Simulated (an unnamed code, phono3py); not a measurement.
# SiC (Moissanite 3C, F-43m): thermal conductivity with phono3py

The second- and third-order constants of SiC (Moissanite 3C) come from an earlier supercell run; what does phono3py make of them?

What experiment has found for this phase:
- thermal conductivity 360 W/m/K near room temperature (given in “Combining the AFLOW GIBBS and Elastic Libraries to efficiently and robustly screen thermo-mechanical properties of solids”, 2017, arXiv:1611.05714)

Main program and level: phono3py 4.10.0; DFT LDA, scalar-relativistic, plane waves, PAW; phono3py on the unnamed code's force constants.

## 1. The starting structure

It takes space group F-43m (No. 216, cubic). Conventional cell: a = 4.329 Å, b = 4.329 Å, c = 4.329 Å, α = 90.00°, β = 90.00°, γ = 90.00°. Nearest to Si lie 4 C at 1.87 Å. Nearest to C lie 4 Si at 1.87 Å. Farther neighbours are not listed.

## 2. Relaxation-time solution

The base run: each mode relaxes on its own with natural isotopes, and rates are split into normal and umklapp parts.

Input file phono3py.yaml:

```yaml
phono3py:
  version: "4.10.0"
  frequency_unit_conversion_factor: 15.633302
  symmetry_tolerance: 1.00000e-05

physical_unit:
  atomic_mass: "AMU"
  length: "angstrom"

space_group:
  type: "F-43m"
  number: 216
  Hall_symbol: "F -4 2 3"

primitive_matrix:
- [  1.000000000000000,  0.000000000000000,  0.000000000000000 ]
- [  0.000000000000000,  1.000000000000000,  0.000000000000000 ]
- [  0.000000000000000,  0.000000000000000,  1.000000000000000 ]

supercell_matrix:
- [   3,   0,   0 ]
- [   0,   3,   0 ]
- [   0,   0,   3 ]

# [primitive_cell block left out]
unit_cell:
  lattice:
  - [     0.000000000000000,     2.164484127300000,     2.164484127300000 ] # a
  - [     2.164484127300000,     0.000000000000000,     2.164484127300000 ] # b
  - [     2.164484127300000,     2.164484127300000,     0.000000000000000 ] # c
  points:
  - symbol: Si # 1
    coordinates: [  0.000000000000000,  0.000000000000000,  0.000000000000000 ]
    mass: 28.085000
    reduced_to: 1
  - symbol: C # 2
    coordinates: [  0.250000000000000,  0.250000000000000,  0.250000000000000 ]
    mass: 12.011000
    reduced_to: 2

# [supercell block left out]
phonon_supercell_matrix:
- [   6,   0,   0 ]
- [   0,   6,   0 ]
- [   0,   0,   6 ]

# [phonon_primitive_cell block left out]
# [phonon_supercell block left out]
nac:
  born_effective_charge:
  - # 1 (Si)
    - [  2.731206431529793,  0.000000000000000,  0.000000000000000 ]
    - [  0.000000000000000,  2.731206431529793,  0.000000000000000 ]
    - [  0.000000000000000,  0.000000000000000,  2.731206431529794 ]
  - # 2 (C)
    - [ -2.731206431529793,  0.000000000000000,  0.000000000000000 ]
    - [  0.000000000000000, -2.731206431529793,  0.000000000000000 ]
    - [  0.000000000000000,  0.000000000000000, -2.731206431529794 ]
  dielectric_constant:
    - [  6.916828464599606,  0.000000000000000,  0.000000000000000 ]
    - [  0.000000000000000,  6.916828464599606,  0.000000000000000 ]
    - [  0.000000000000000,  0.000000000000000,  6.916828464599606 ]
  unit_conversion_factor: 14.399645
```

On the command line:

```console
phono3py phono3py.yaml --mesh 25 25 25 --br --isotope --nu --ts 100 150 200 300 400 500 600 800
```

The log of the run:

```text
Rust backend (phonors) using rayon (16 threads).
Running in phono3py.load mode.
Spglib version 2.8.0
----------------------------- General settings -----------------------------
Run mode: conductivity-RTA
HDF5 data compression filter: gzip
Crystal structure was read from "phono3py.yaml".
Supercell (dim): [3 3 3]
Phonon supercell (dim-fc2): [6 6 6]
Primitive matrix:
  [1. 0. 0.]
  [0. 1. 0.]
  [0. 0. 1.]
Spacegroup: F-43m (216)
Use -v option to watch primitive cell, unit cell, and supercell structures.
NAC parameters were read from "phono3py.yaml".
fc3 was read from "fc3.hdf5".
fc2 was read from "fc2.hdf5".
----------------------------- Force constants ------------------------------
Max drift of fc3: -0.00000000 (xzx) -0.00000000 (xzx) -0.00000000 (xxz)
Max drift of fc2: -0.00000000 (xx) -0.00000000 (xx)
--------------------------- Calculation settings ---------------------------
Non-analytical term correction (NAC): True
NAC unit conversion factor:  14.39964
BZ integration: Tetrahedron-method
Temperature:  100.0  150.0  200.0  300.0  400.0 ... 800.0
Cutoff frequency: 0.01
Mesh sampling: [ 25 25 25 ]
Generating grid system ... [ 25 25 25 ]
fc3-r2q-transformation over three atoms: True
--------------------------- Phonon calculations ----------------------------
Use NAC by Gonze et al. (no real space sum in current implementation)
  PRB 50, 13035(R) (1994), PRB 55, 10355 (1997)
  G-cutoff distance: 1.52, Number of G-points: 307, Lambda: 0.42
Running harmonic phonon calculations...
-------------------- Lattice thermal conductivity (RTA) --------------------
Running heat capacity calculations...
Running velocity calculations...
Running isotope scattering calculations with tetrahedron method...
======================= Grid point 0 (1/455) =======================
q-point: ( 0.00  0.00  0.00)
Boundary mean free path (millimeter): 1000.000
Mass variance parameters: 2.01e-04 7.39e-05
Number of triplets: 455
Frequency     group velocity (x, y, z)     |gv|
   0.000   (   0.000    0.000    0.000)    0.000
   0.000   (   0.000    0.000    0.000)    0.000
   0.000   (   0.000    0.000    0.000)    0.000
  23.910   (  -0.000    0.000    0.000)    0.000
  23.910   (   0.000    0.000   -0.000)    0.000
  23.910   (   0.000    0.000    0.000)    0.000
======================= Grid point 1 (2/455) =======================
q-point: ( 0.04  0.00  0.00)
Boundary mean free path (millimeter): 1000.000
Mass variance parameters: 2.01e-04 7.39e-05
Number of triplets: 1469
Frequency     group velocity (x, y, z)     |gv|
   1.114   ( -39.906   39.906   39.906)   69.119
   1.114   ( -39.906   39.906   39.906)   69.119
   2.128   ( -76.245   76.245   76.245)  132.059
  23.897   (   0.956   -0.956   -0.956)    1.655
  23.897   (   0.956   -0.956   -0.956)    1.655
  29.137   (   2.773   -2.773   -2.773)    4.802
[452 grid points left out]
======================= Grid point 4107 (455/455) =======================
q-point: ( 0.72  0.48  0.24)
Boundary mean free path (millimeter): 1000.000
Mass variance parameters: 2.01e-04 7.39e-05
Number of triplets: 4069
Frequency     group velocity (x, y, z)     |gv|
  12.000   (  -0.000    0.937    8.751)    8.801
  13.818   (  -0.000   10.382    1.487)   10.488
  16.139   (   0.000   -9.008    2.219)    9.277
  22.298   (   0.000   -1.316   -3.339)    3.589
  23.335   (   0.000    0.393    0.909)    0.990
  25.757   (  -0.000    1.288   -0.522)    1.390
=================== End of collection of collisions ===================
----------- Thermal conductivity (W/m-k) with tetrahedron method -----------
#  T(K)        xx         yy         zz         yz         xz         xy
  100.0    3465.409   3465.409   3465.409     -0.000     -0.000      0.000
  150.0    1696.950   1696.950   1696.950     -0.000     -0.000      0.000
  200.0    1006.213   1006.213   1006.213     -0.000     -0.000      0.000
  300.0     511.266    511.266    511.266     -0.000     -0.000      0.000
  400.0     337.605    337.605    337.605     -0.000     -0.000      0.000
  500.0     253.080    253.080    253.080     -0.000     -0.000      0.000
  600.0     203.373    203.373    203.373     -0.000     -0.000      0.000
  800.0     147.170    147.170    147.170     -0.000     -0.000      0.000

Thermal conductivity related properties were written into
"kappa-m252525.hdf5".
Summary of calculation was written in "phono3py.yaml".
```

Elapsed: 66 s, on 16 threads of Arm Neoverse V2, shared host; peak memory 0.32 GiB.

This step gave:

- κ at 300 K: 511.3 W/m/K
- κ xx, yy, zz at 300 K: 511.3, 511.3, 511.3 W/m/K
- normal share of three-phonon scattering at 300 K: 0.508

W/m/K. Kappa, by row:

```csv
T (K),xx,yy,zz,yz,xz,xy
100,3465,3465,3465,0,0,0
150,1697,1697,1697,0,0,0
200,1006,1006,1006,0,0,0
300,511.3,511.3,511.3,0,0,0
400,337.6,337.6,337.6,0,0,0
500,253.1,253.1,253.1,0,0,0
600,203.4,203.4,203.4,0,0,0
800,147.2,147.2,147.2,0,0,0
```

Table of lattice thermal conductivity, xx by temperature:

```csv
temperature (K),"lattice thermal conductivity, xx (W/m/K)"
100,3465
150,1697
200,1006
300,511
400,338
500,253
600,203
800,147
```

Table of mean scattering rate at 300 K by frequency:

```csv
frequency (THz),normal (1/ps),umklapp (1/ps)
0.6,4.3e-4,1.7e-5
1.8,0.00199,2.3e-4
3.0,0.0049,7.7e-4
4.2,0.00559,6.9e-4
5.5,0.00892,0.00331
6.7,0.0176,0.0123
7.9,0.0139,0.00694
9.1,0.0159,0.0145
10.3,0.0211,0.0269
11.6,0.0284,0.0378
12.8,0.0565,0.0674
14.0,0.0758,0.0631
15.2,0.114,0.0803
16.4,0.0861,0.0912
17.6,0.0795,0.0653
18.8,0.0721,0.0435
20.1,-,-
21.3,-,-
22.5,0.109,0.152
23.7,0.169,0.131
24.9,0.115,0.195
26.1,0.129,0.222
27.3,0.198,0.2
28.6,0.314,0.134
```

The base value at 300 K is 511 W/(m K).

The lattice thermal conductivity, xx is 511 W/m/K at 300 K.

## 3. Two programs, one set of constants

This step: DFT LDA, scalar-relativistic, plane waves, PAW (unnamed code).

The unnamed code's figure includes its coherence part. Comparison, by row:

```csv
T (K),unnamed-code RTA (W/m/K),phono3py RTA (W/m/K),difference (%)
100,3524,3465,-1.67
150,1721,1697,-1.39
200,1020,1006,-1.37
300,518.4,511.3,-1.37
400,342.5,337.6,-1.43
500,256.9,253.1,-1.48
600,206.5,203.4,-1.5
800,149.5,147.2,-1.54
```

## 4. Without isotopes, third order supercell 3×3×3, supercell 6×6×6

Leaving out the isotope term shows how much the natural mass disorder scatters.

This step: DFT LDA, scalar-relativistic, plane waves, PAW; phono3py on the unnamed code's force constants (phono3py 4.10.0).

phono3py.yaml is that of step 2.

On the command line:

```console
phono3py phono3py.yaml --mesh 25 25 25 --br --ts 100 150 200 300 400 500 600 800
```

The log of the run:

```text
[banner, memory and clock lines left out]
Rust backend (phonors) using rayon (16 threads).
Running in phono3py.load mode.
Spglib version 2.8.0
----------------------------- General settings -----------------------------
Run mode: conductivity-RTA
HDF5 data compression filter: gzip
Crystal structure was read from "phono3py.yaml".
Supercell (dim): [3 3 3]
Phonon supercell (dim-fc2): [6 6 6]
Primitive matrix:
  [1. 0. 0.]
  [0. 1. 0.]
  [0. 0. 1.]
Spacegroup: F-43m (216)
Use -v option to watch primitive cell, unit cell, and supercell structures.
NAC parameters were read from "phono3py.yaml".
fc3 was read from "fc3.hdf5".
fc2 was read from "fc2.hdf5".
----------------------------- Force constants ------------------------------
Max drift of fc3: -0.00000000 (xzx) -0.00000000 (xzx) -0.00000000 (xxz)
Max drift of fc2: -0.00000000 (xx) -0.00000000 (xx)
--------------------------- Calculation settings ---------------------------
Non-analytical term correction (NAC): True
NAC unit conversion factor:  14.39964
BZ integration: Tetrahedron-method
Temperature:  100.0  150.0  200.0  300.0  400.0 ... 800.0
Cutoff frequency: 0.01
Mesh sampling: [ 25 25 25 ]
Generating grid system ... [ 25 25 25 ]
fc3-r2q-transformation over three atoms: True
--------------------------- Phonon calculations ----------------------------
  PRB 50, 13035(R) (1994), PRB 55, 10355 (1997)
  G-cutoff distance: 1.52, Number of G-points: 307, Lambda: 0.42
Running harmonic phonon calculations...
-------------------- Lattice thermal conductivity (RTA) --------------------
Running heat capacity calculations...
Running velocity calculations...
======================= Grid point 0 (1/455) =======================
q-point: ( 0.00  0.00  0.00)
Boundary mean free path (millimeter): 1000.000
Number of triplets: 455
Frequency     group velocity (x, y, z)     |gv|
   0.000   (   0.000    0.000    0.000)    0.000
   0.000   (   0.000    0.000    0.000)    0.000
   0.000   (   0.000    0.000    0.000)    0.000
  23.910   (  -0.000    0.000    0.000)    0.000
  23.910   (   0.000    0.000   -0.000)    0.000
  23.910   (   0.000    0.000    0.000)    0.000
======================= Grid point 1 (2/455) =======================
q-point: ( 0.04  0.00  0.00)
Boundary mean free path (millimeter): 1000.000
Number of triplets: 1469
Frequency     group velocity (x, y, z)     |gv|
   1.114   ( -39.906   39.906   39.906)   69.119
   1.114   ( -39.906   39.906   39.906)   69.119
   2.128   ( -76.245   76.245   76.245)  132.059
  23.897   (   0.956   -0.956   -0.956)    1.655
  23.897   (   0.956   -0.956   -0.956)    1.655
  29.137   (   2.773   -2.773   -2.773)    4.802
[452 grid points left out]
======================= Grid point 4107 (455/455) =======================
q-point: ( 0.72  0.48  0.24)
Boundary mean free path (millimeter): 1000.000
Number of triplets: 4069
Frequency     group velocity (x, y, z)     |gv|
  12.000   (  -0.000    0.937    8.751)    8.801
  13.818   (  -0.000   10.382    1.487)   10.488
  16.139   (   0.000   -9.008    2.219)    9.277
  22.298   (   0.000   -1.316   -3.339)    3.589
  23.335   (   0.000    0.393    0.909)    0.990
  25.757   (  -0.000    1.288   -0.522)    1.390
=================== End of collection of collisions ===================
----------- Thermal conductivity (W/m-k) with tetrahedron method -----------
#  T(K)        xx         yy         zz         yz         xz         xy
  100.0    7211.266   7211.266   7211.266     -0.000     -0.000      0.000
  150.0    2614.418   2614.418   2614.418     -0.000     -0.000      0.000
  200.0    1316.654   1316.654   1316.654     -0.000     -0.000      0.000
  300.0     586.416    586.416    586.416     -0.000     -0.000      0.000
  400.0     369.381    369.381    369.381     -0.000     -0.000      0.000
  500.0     270.675    270.675    270.675     -0.000     -0.000      0.000
  600.0     214.648    214.648    214.648     -0.000     -0.000      0.000
  800.0     153.035    153.035    153.035     -0.000     -0.000      0.000

Thermal conductivity related properties were written into
"kappa-m252525.hdf5".
Summary of calculation was written in "phono3py.yaml".
```

Wall time 59 s (16 threads); peak memory 0.32 GiB; 13 min of CPU time.

Numbers from this step:

- κ at 300 K: 586.4 W/m/K
- κ xx, yy, zz at 300 K: 586.4, 586.4, 586.4 W/m/K

W/m/K. Kappa, by row:

```csv
T (K),xx,yy,zz,yz,xz,xy
100,7211,7211,7211,0,0,0
150,2614,2614,2614,0,0,0
200,1317,1317,1317,0,0,0
300,586.4,586.4,586.4,0,0,0
400,369.4,369.4,369.4,0,0,0
500,270.7,270.7,270.7,0,0,0
600,214.6,214.6,214.6,0,0,0
800,153,153,153,0,0,0
```

κ at 300 K goes from 511 in the base run to 586 W/(m K).

## 5. Another q-mesh, third order supercell 3×3×3, supercell 6×6×6

The q-mesh of the transport sums changes, with the same scattering terms.

phono3py.yaml is that of step 4.

On the command line:

```console
phono3py phono3py.yaml --mesh 5 5 5 --br --isotope --ts 100 300 600
```

The log of the run:

```text
[banner, memory and clock lines left out]
Rust backend (phonors) using rayon (16 threads).
Running in phono3py.load mode.
Spglib version 2.8.0
----------------------------- General settings -----------------------------
Run mode: conductivity-RTA
HDF5 data compression filter: gzip
Crystal structure was read from "phono3py.yaml".
Supercell (dim): [3 3 3]
Phonon supercell (dim-fc2): [6 6 6]
Primitive matrix:
  [1. 0. 0.]
  [0. 1. 0.]
  [0. 0. 1.]
Spacegroup: F-43m (216)
Use -v option to watch primitive cell, unit cell, and supercell structures.
NAC parameters were read from "phono3py.yaml".
fc3 was read from "fc3.hdf5".
fc2 was read from "fc2.hdf5".
----------------------------- Force constants ------------------------------
Max drift of fc3: -0.00000000 (xzx) -0.00000000 (xzx) -0.00000000 (xxz)
Max drift of fc2: -0.00000000 (xx) -0.00000000 (xx)
--------------------------- Calculation settings ---------------------------
Non-analytical term correction (NAC): True
NAC unit conversion factor:  14.39964
BZ integration: Tetrahedron-method
Temperature:  100.0  300.0  600.0
Cutoff frequency: 0.01
Mesh sampling: [ 5 5 5 ]
Generating grid system ... [ 5 5 5 ]
fc3-r2q-transformation over three atoms: True
--------------------------- Phonon calculations ----------------------------
  PRB 50, 13035(R) (1994), PRB 55, 10355 (1997)
  G-cutoff distance: 1.52, Number of G-points: 307, Lambda: 0.42
Running harmonic phonon calculations...
-------------------- Lattice thermal conductivity (RTA) --------------------
Running heat capacity calculations...
Running velocity calculations...
Running isotope scattering calculations with tetrahedron method...
======================= Grid point 0 (1/10) =======================
q-point: ( 0.00  0.00  0.00)
Boundary mean free path (millimeter): 1000.000
Mass variance parameters: 2.01e-04 7.39e-05
Number of triplets: 10
Frequency     group velocity (x, y, z)     |gv|
   0.000   (   0.000    0.000    0.000)    0.000
   0.000   (   0.000    0.000    0.000)    0.000
   0.000   (   0.000    0.000    0.000)    0.000
  23.910   (  -0.000    0.000    0.000)    0.000
  23.910   (   0.000    0.000   -0.000)    0.000
  23.910   (   0.000    0.000    0.000)    0.000
======================= Grid point 1 (2/10) =======================
q-point: ( 0.20  0.00  0.00)
Boundary mean free path (millimeter): 1000.000
Mass variance parameters: 2.01e-04 7.39e-05
Number of triplets: 19
Frequency     group velocity (x, y, z)     |gv|
   5.043   ( -28.344   28.344   28.344)   49.094
   5.043   ( -28.344   28.344   28.344)   49.094
   9.984   ( -64.349   64.349   64.349)  111.456
  23.606   (   3.658   -3.658   -3.658)    6.336
  23.606   (   3.658   -3.658   -3.658)    6.336
  28.247   (  13.132  -13.132  -13.132)   22.746
[7 grid points left out]
======================= Grid point 40 (10/10) =======================
q-point: ( 0.60  0.40  0.20)
Boundary mean free path (millimeter): 1000.000
Mass variance parameters: 2.01e-04 7.39e-05
Number of triplets: 39
Frequency     group velocity (x, y, z)     |gv|
  11.228   (   0.000   -0.751   30.407)   30.417
  13.016   (  -0.000   35.852   16.770)   39.580
  16.000   (   0.000  -12.377   22.393)   25.586
  22.714   (  -0.000   -6.692  -11.554)   13.352
  23.305   (  -0.000   -1.015   -1.267)    1.623
  25.823   (   0.000    1.195   -6.708)    6.814
=================== End of collection of collisions ===================
----------- Thermal conductivity (W/m-k) with tetrahedron method -----------
#  T(K)        xx         yy         zz         yz         xz         xy
  100.0    1221.003   1221.003   1221.003     -0.000     -0.000      0.000
  300.0     300.799    300.799    300.799     -0.000     -0.000      0.000
  600.0     129.511    129.511    129.511     -0.000     -0.000      0.000

Thermal conductivity related properties were written into
"kappa-m555.hdf5".
Summary of calculation was written in "phono3py.yaml".
```

The job ended after 1.6 s (16 threads; peak memory 0.32 GiB).

Numbers from this step:

| Item | Value |
| --- | --- |
| κ at 300 K | 300.8 W/m/K |
| κ xx, yy, zz at 300 K | 300.8, 300.8, 300.8 W/m/K |

W/m/K. Kappa, by row:

```csv
T (K),xx,yy,zz,yz,xz,xy
100,1221,1221,1221,0,0,0
300,300.8,300.8,300.8,0,0,0
600,129.5,129.5,129.5,0,0,0
```

This mesh is too coarse for the transport sums: κ at 300 K comes out at 301 against 511 W/(m K) in the base run.

## 6. Another q-mesh, third order supercell 3×3×3, supercell 6×6×6 (run 2)

The q-mesh of the transport sums changes, with the same scattering terms.

phono3py.yaml is that of step 5.

On the command line:

```console
phono3py phono3py.yaml --mesh 9 9 9 --br --isotope --ts 100 300 600
```

The log of the run:

```text
[banner, memory and clock lines left out]
Rust backend (phonors) using rayon (16 threads).
Running in phono3py.load mode.
Spglib version 2.8.0
----------------------------- General settings -----------------------------
Run mode: conductivity-RTA
HDF5 data compression filter: gzip
Crystal structure was read from "phono3py.yaml".
Supercell (dim): [3 3 3]
Phonon supercell (dim-fc2): [6 6 6]
Primitive matrix:
  [1. 0. 0.]
  [0. 1. 0.]
  [0. 0. 1.]
Spacegroup: F-43m (216)
Use -v option to watch primitive cell, unit cell, and supercell structures.
[...]
23.310   (   0.000    0.305    1.332)    1.367
  25.761   (   0.000    2.640   -2.195)    3.433
=================== End of collection of collisions ===================
----------- Thermal conductivity (W/m-k) with tetrahedron method -----------
#  T(K)        xx         yy         zz         yz         xz         xy
  100.0    2150.737   2150.737   2150.737     -0.000     -0.000      0.000
  300.0     407.870    407.870    407.870     -0.000     -0.000      0.000
  600.0     169.673    169.673    169.673     -0.000     -0.000      0.000

Thermal conductivity related properties were written into
"kappa-m999.hdf5".
Summary of calculation was written in "phono3py.yaml".
```

Run time: 1.8 s. Hardware: 16 threads; peak memory 0.32 GiB; 4.2 s of CPU time.

W/m/K. Kappa, by row:

```csv
T (K),xx,yy,zz,yz,xz,xy
100,2151,2151,2151,0,0,0
300,407.9,407.9,407.9,0,0,0
600,169.7,169.7,169.7,0,0,0
```

This mesh is too coarse for the transport sums: κ at 300 K comes out at 408 against 511 W/(m K) in the base run.

(Continued in part 2 of 5.)

[Logs are printed without paths, hosts, clocks, repeated set-up lines and the standing remarks that a program may print on its own settings, such as how far it seeks lower states.]

[Hosts, paths, dates, database ids (printed as entryN), source tags and the programs' standing remarks are cut or masked in the printed files.]

[A step with changed settings may run another functional than the one named; its input shows which.]
